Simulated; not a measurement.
**FeP: which magnetic order is lowest**

A self-consistent run ends on one state, which hangs on the start. Several orders of FeP are therefore started and their energies compared.

Calculated with an electronic-structure code; PBE; plane-wave spin-polarised DFT, collinear, default PAW files, self-consistent single point.

The experiments to compare with:

For FeP, MnP-type orthorhombic, helimagnetic (earlier literature work), “Anisotropic hyperfine interactions in FeP studied by 57Fe Mossbauer spectroscopy and 31P NMR” (2015, arxiv:1509.06953) quotes earlier work: moment (Fe1 moment in the two-site helical model) 0.37 μB [literature value from one of two magnetic models that the neutron data could not …].

### 1. The starting structure

The structure is orthorhombic, space group Pnma (No. 62). The conventional cell has a = 5.187 Å, b = 3.093 Å, c = 5.793 Å, α = 90.00°, β = 90.00°, γ = 90.00°. Nearest to Fe lie 6 P at 2.26 to 2.35 Å. Nearest to P lie 6 Fe at 2.26 to 2.35 Å. Farther neighbours are not listed.

### 2. Run 1 (ferro ++++)

The first start has every moment pointing the same way.

input.yaml reads:

```yaml
crystal:
  lattice:
    - [5.187, 0.0, 0.0]
    - [0.0, 3.093, 0.0]
    - [0.0, 0.0, 5.793]
  atoms:
    - { symbol: Fe, position: [0.995, 0.75, 0.2], spin: 2.8 }
    - { symbol: Fe, position: [0.005, 0.25, 0.8], spin: 2.8 }
    - { symbol: Fe, position: [0.505, 0.25, 0.7], spin: 2.8 }
    - { symbol: Fe, position: [0.495, 0.75, 0.3], spin: 2.8 }
    - { symbol: P, position: [0.81, 0.75, 0.57] }
    - { symbol: P, position: [0.19, 0.25, 0.43] }
    - { symbol: P, position: [0.69, 0.25, 0.07] }
    - { symbol: P, position: [0.31, 0.75, 0.93] }
magnetization:
  spin_polarized: true
kpoints:
  mp_grid: { grid: [8, 12, 6] }
hamiltonian:
  xc: pbe
scf:
  occupations: { method: fermi_dirac, width: 0.05 }
checkpoint:
  write: ground.run
  compress: false
  write_wavefunctions: false
  write_every: 100000
```

The run is started by

```console
> dft run input.yaml --threads 4 --pin off --max-ram 8192MiB --backend cpu --events-out ev --progress --plain --runs-dir out
```

Planned after this: start 2: antiferro q=(1/2,0,1/2) +−−++−−+; order 3, typed as antiferro q=(0,0,1/2) +−+−+−−+; order 4, typed as antiferro q=(1/2,0,0) +−+−+−+−; run 5 (antiferro q=(1/2,0,0) +−+−+−−+); run 6 (antiferro +−+−); energies of the orders. Settings of the main run: cutoff 420 eV, 8×12×6 k-mesh, Fermi-Dirac occupations, smearing width 0.05 eV, start orbitals atoms.

In doubt: warnings of the run leave room for a lower electronic state (in some of the runs), so energies may not be the lowest and differences between runs may mislead.

**Question.** What will these runs give for the largest site moment in that state?

Opposed moments of equal size cancel, so the cell has no net moment. Symmetry leaves 2 kinds of site among the 8 atoms, and equivalent atoms carry values of equal size. Of the runs that finished, the antiferromagnetic state from the start «antiferro +−+−» lies lowest, with moments up to 0.718 μB, 1.6 meV a magnetic atom below the next, another antiferromagnetic state.

```
lowest state found                : antiferromagnetic (started as antiferro +−+−)
largest site moment in that state : 0.718 μB
net moment a cell in that state   : 0 μB
next state                        : antiferromagnetic, 1.61 meV a magnetic atom higher
```

The two lowest states lie so close that the mesh, the functional or spin–orbit coupling could swap them.

Calculation against experiment:

| quantity | measured | PBE |
| --- | --- | --- |
| moment (Fe) (μB) | 0.37 | 0.72 (+94.1 %) |

Measured values from arxiv:1509.06953 (2015).

Verdict: The moment is off by +94.1 %. No cell relaxation is part of this session.

Wall times in the study that this comes from, which may hold more runs than are used here (SCF, PBE, spin-polarised, FeP, cutoff 420 eV), all on 4 threads of Arm Neoverse V1, shared host:

| atoms | k-mesh | runs | wall time |
| --- | --- | --- | --- |
| 8 | 8×12×6 | 2 | 32 to 62 s each |
| 16 | 5×11×6 | 1 | 92 s |
| 16 | 8×12×3 | 1 | 92 s |
| 16 | 4×12×6 | 2 | 1.7 to 1.8 min each |

[Logs and program files are shortened in this print: banners, set-up blocks, solver, clock and traceback lines can be left out without a mark of their own.]

[Logs are printed without paths, hosts, clocks, repeated set-up lines and the standing remarks that a program may print on its own settings, such as how far it seeks lower states.]

[Hosts, paths, dates, database ids (printed as entryN), source tags and the programs' standing remarks are cut or masked in the printed files.]

[Where a cell is said to come from a database of computed structures, the database is the Materials Project.]
